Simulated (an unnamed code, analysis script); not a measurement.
# Magnetovolume effects in NiSeF

Wanted: energy and moment of NiSeF against volume, with typed moments, small moments and no spin.

Method: PBE with U = 6 eV on Ni d (ortho-atomic projectors), PAW set soft_1, in the unnamed code.

Report form: the programs' logs are mostly left out.

## (1) The starting structure

The structure is orthorhombic, space group Pmmn (No. 59). Conventional cell: a = 3.150 Å, b = 3.818 Å, c = 7.852 Å, α = 90.00°, β = 90.00°, γ = 90.00°. Nearest to Ni lie 4 Se at 1.96 to 2.01 Å and 2 F at 2.29 Å. Nearest to F lie 2 Ni at 2.29 Å. Nearest to Se lie 4 Ni at 1.96 to 2.01 Å and 4 Se at 2.61 Å. Invented: CrClO (Pmmn) with F for Cl, Ni for Cr, Se for O. Farther neighbours and most contacts between anions are not listed.

The cell was made by swapping elements in a known structure type, so the compound is hypothetical in this form.

The cell of this run holds 6 atoms, 2 of them with a starting moment; values «a cell» refer to the cell of the run in question.

## (2) Two spin channels first

First a free collinear run, to see which state the typed moments lead to.

input.yaml reads:

```yaml
crystal:
  lattice:
    - [3.149665, 0.0, 0.0]
    - [0.0, 3.817581, 0.0]
    - [0.0, 0.0, 7.851723]
  atoms:
    - { symbol: Ni, position: [0.0, 0.0, 0.10604032], spin: 2.0 }
    - { symbol: Ni, position: [0.5, 0.5, 0.89395968], spin: 2.0 }
    - { symbol: F, position: [0.0, 0.5, 0.68142194] }
    - { symbol: F, position: [0.5, 0.0, 0.31857806] }
    - { symbol: Se, position: [0.5, 0.0, 0.9478179] }
    - { symbol: Se, position: [0.0, 0.5, 0.0521821] }
magnetization:
  spin_polarized: true
kpoints:
  mp_grid: { grid: [5, 5, 3] }
hamiltonian:
  xc: pbe
  hubbard:
    projectors: ortho-atomic
    sites: [{ species: Ni, l: d, u_eff: 6.0 }]
  pseudopotentials: { kind: paw, paw: { folder: soft_1 } }
scf:
  occupations: { method: fermi_dirac, width: 0.05 }
  max_iter: 120
  convergence: { dr2_threshold: 1.0e-08 }
```

Command:

```
$ dft run input.yaml --threads 2 --pin off --max-ram 5120MiB --backend cpu --events-out ev --progress --plain --runs-dir out
```

Wall time 91 s (2 threads of Arm Neoverse V1, shared host); peak memory 0.56 GiB; 3 min of CPU time.

Spin moment in the atom's sphere by atom:

```csv
atom,spin moment in the atom's sphere (μB)
Ni1,0.151
Ni2,0.151
F3,0.144
F4,0.144
Se5,0.021
Se6,0.021
```

Tables count atoms from 1; parts of the log count from 0.

The run ends ferromagnetic, with a net moment of 0.715 μB a cell. Only this order was typed. The moments fell far under the 2 μB typed, which may or may not be the compound's spin state.

## (3) Denser mesh

Levels at the Fermi energy are partly filled, so moments and energy differences can hang on the k-mesh, and the state is solved again on a denser one.

input.yaml: that of step 2 with these lines changed.

```diff
@@ -15,3 +15,3 @@
 kpoints:
-  mp_grid: { grid: [5, 5, 3] }
+  mp_grid: { grid: [12, 10, 5] }
 hamiltonian:
@@ -26 +26,3 @@
   convergence: { dr2_threshold: 1.0e-08 }
+basis:
+  ecutwfc: 420.0
```

Elapsed: 10 min, on 2 threads; peak memory 2.2 GiB; 20 min of CPU time.

Spin moment in the atom's sphere by atom:

```csv
atom,spin moment in the atom's sphere (μB)
Ni1,0.213
Ni2,0.213
F3,0.188
F4,0.188
Se5,0.023
Se6,0.023
```

The run ends ferromagnetic, with a net moment of 0.941 μB a cell, against 0.715 μB on the first mesh.

The cell's volume is scaled by the factor named; fractional positions stay, and energies count from the lowest run.

## (4) Factor 0.8, typed moments

Three starts at each size show whether high-spin, low-spin and non-magnetic states coexist. One mesh, built for the smallest cell, and one cutoff serve all sizes, so that energies can be subtracted.

input.yaml: that of step 3 with these lines changed.

```diff
@@ -2,5 +2,5 @@
   lattice:
-    - [3.149665, 0.0, 0.0]
-    - [0.0, 3.817581, 0.0]
-    - [0.0, 0.0, 7.851723]
+    - [2.92388998, 0.0, 0.0]
+    - [0.0, 3.54392827, 0.0]
+    - [0.0, 0.0, 7.28889396]
   atoms:
@@ -15,3 +15,3 @@
 kpoints:
-  mp_grid: { grid: [12, 10, 5] }
+  mp_grid: { grid: [7, 6, 3] }
 hamiltonian:
@@ -28 +28,3 @@
   ecutwfc: 420.0
+output:
+  stress: true
```

Command:

```
$ dft run input.yaml --threads 1 --pin off --max-ram 2560MiB --backend cpu --events-out ev --progress --plain --runs-dir out
```

The job ended after 3 min (1 thread; peak memory 0.63 GiB).

It ends non-magnetic, with 0 μB on the largest site.

## (5) Factor 0.8, starting moments cut to 30 %

The density is converged from the given moments; the state reached depends on that start.

input.yaml: that of step 4 with these lines changed.

```diff
@@ -6,4 +6,4 @@
   atoms:
-    - { symbol: Ni, position: [0.0, 0.0, 0.10604032], spin: 2.0 }
-    - { symbol: Ni, position: [0.5, 0.5, 0.89395968], spin: 2.0 }
+    - { symbol: Ni, position: [0.0, 0.0, 0.10604032], spin: 0.6 }
+    - { symbol: Ni, position: [0.5, 0.5, 0.89395968], spin: 0.6 }
     - { symbol: F, position: [0.0, 0.5, 0.68142194] }
```

Run time: 2.9 min. Hardware: 1 thread; peak memory 0.63 GiB.

It ends non-magnetic, with 0 μB on the largest site.

## (6) Factor 0.9, typed moments

input.yaml, the sections that differ from step 5:

```yaml
crystal:
  lattice:
    - [3.04096812, 0.0, 0.0]
    - [0.0, 3.68583393, 0.0]
    - [0.0, 0.0, 7.58075521]
  atoms:
    - { symbol: Ni, position: [0.0, 0.0, 0.10604032], spin: 2.0 }
    - { symbol: Ni, position: [0.5, 0.5, 0.89395968], spin: 2.0 }
    - { symbol: F, position: [0.0, 0.5, 0.68142194] }
    - { symbol: F, position: [0.5, 0.0, 0.31857806] }
    - { symbol: Se, position: [0.5, 0.0, 0.9478179] }
    - { symbol: Se, position: [0.0, 0.5, 0.0521821] }
# magnetization, kpoints, hamiltonian, scf, basis, output: as in step 5
```

Run time: 5 min. Hardware: 1 thread; peak memory 0.7 GiB.

It ends weakly spin-polarised, with 0.101 μB on the largest site.

## (7) Factor 1, typed moments

input.yaml: that of step 6 with these lines changed.

```diff
@@ -2,5 +2,5 @@
   lattice:
-    - [3.04096812, 0.0, 0.0]
-    - [0.0, 3.68583393, 0.0]
-    - [0.0, 0.0, 7.58075521]
+    - [3.149665, 0.0, 0.0]
+    - [0.0, 3.817581, 0.0]
+    - [0.0, 0.0, 7.851723]
   atoms:
```

It took 4.4 min on 1 thread; peak memory 0.74 GiB.

It ends ferromagnetic, with 0.288 μB on the largest site.

## (8) Factor 1.1, typed moments

input.yaml: that of step 7 with these lines changed.

```diff
@@ -2,5 +2,5 @@
   lattice:
-    - [3.149665, 0.0, 0.0]
-    - [0.0, 3.817581, 0.0]
-    - [0.0, 0.0, 7.851723]
+    - [3.25133655, 0.0, 0.0]
+    - [0.0, 3.94081296, 0.0]
+    - [0.0, 0.0, 8.10517752]
   atoms:
```

The job ended after 6 min (1 thread; peak memory 0.99 GiB).

It ends ferromagnetic, with 0.456 μB on the largest site.

## (9) Factor 1.16, no spin

input.yaml, the sections that differ from step 8:

```yaml
crystal:
  lattice:
    - [3.30940837, 0.0, 0.0]
    - [0.0, 4.01119945, 0.0]
    - [0.0, 0.0, 8.24994335]
  atoms:
    - { symbol: Ni, position: [0.0, 0.0, 0.10604032] }
    - { symbol: Ni, position: [0.5, 0.5, 0.89395968] }
    - { symbol: F, position: [0.0, 0.5, 0.68142194] }
    - { symbol: F, position: [0.5, 0.0, 0.31857806] }
    - { symbol: Se, position: [0.5, 0.0, 0.9478179] }
    - { symbol: Se, position: [0.0, 0.5, 0.0521821] }
# kpoints, hamiltonian, scf, basis, output: as in step 8
# magnetization: removed
```

Wall time 31 s (1 thread); peak memory 0.5 GiB.

This is the reference without moments at this size.

The other 18 runs of this kind were made alike; their results stand in the table below.

## (10) Analysis

```csv
factor,E typed (meV/atom),E small,E no spin,"largest moment, typed (μB)",small,"state, typed","state, small"
0.8,2719.6,2719.6,2719.6,0.00,0.00,non-magnetic,non-magnetic
0.85,2033.2,2033.2,2033.2,0.06,0.06,weakly spin-polarised,weakly spin-polarised
0.9,1488.9,1488.9,1489.2,0.10,0.10,weakly spin-polarised,weakly spin-polarised
0.95,1055.9,1055.9,1057.3,0.18,0.18,ferromagnetic,ferromagnetic
1,709.2,709.2,713.7,0.29,0.29,ferromagnetic,ferromagnetic
1.05,430.8,430.8,440.5,0.38,0.38,ferromagnetic,ferromagnetic
1.1,208.0,208.0,224.0,0.46,0.46,ferromagnetic,ferromagnetic
1.16,0.0,0.0,24.1,0.51,0.51,ferromagnetic,ferromagnetic
```

## (11) Outcome

```json
{"lowest run": "factor 1.16, typed moments (an end of the range)", "largest moment, typed start": "0 μB at 0.8 to 0.513 μB at 1.16", "gain by magnetism": "0.0 to 24.1 meV/atom"}
```

In words: From a factor of 0.8 to 1.16 the largest moment goes from 0 to 0.513 μB. The moment is lost at factors of 0.8 or less among those run. Site moments are taken in spheres that grow with the cell. Both magnetic starts, which share one pattern of signs, end on one state at every size; other orders were not tried. The cell's shape and the atoms were not relaxed. The 24 scaled-cell runs took 66 min of wall time, added up. The mesh is coarse for a state with partly filled levels, so small values and close rankings are not settled. Under a U each run can settle in its own orbital filling.

[Logs and program files are shortened in this print: banners, set-up blocks, solver, clock and traceback lines can be left out without a mark of their own.]

[Logs are printed without paths, hosts, clocks, repeated set-up lines and the standing remarks that a program may print on its own settings, such as how far it seeks lower states.]

[Hosts, paths, dates, database ids (printed as entryN), source tags and the programs' standing remarks are cut or masked in the printed files.]

[Where the input sets lower_state_search to off, the program did not look for lower states, so one may exist.]
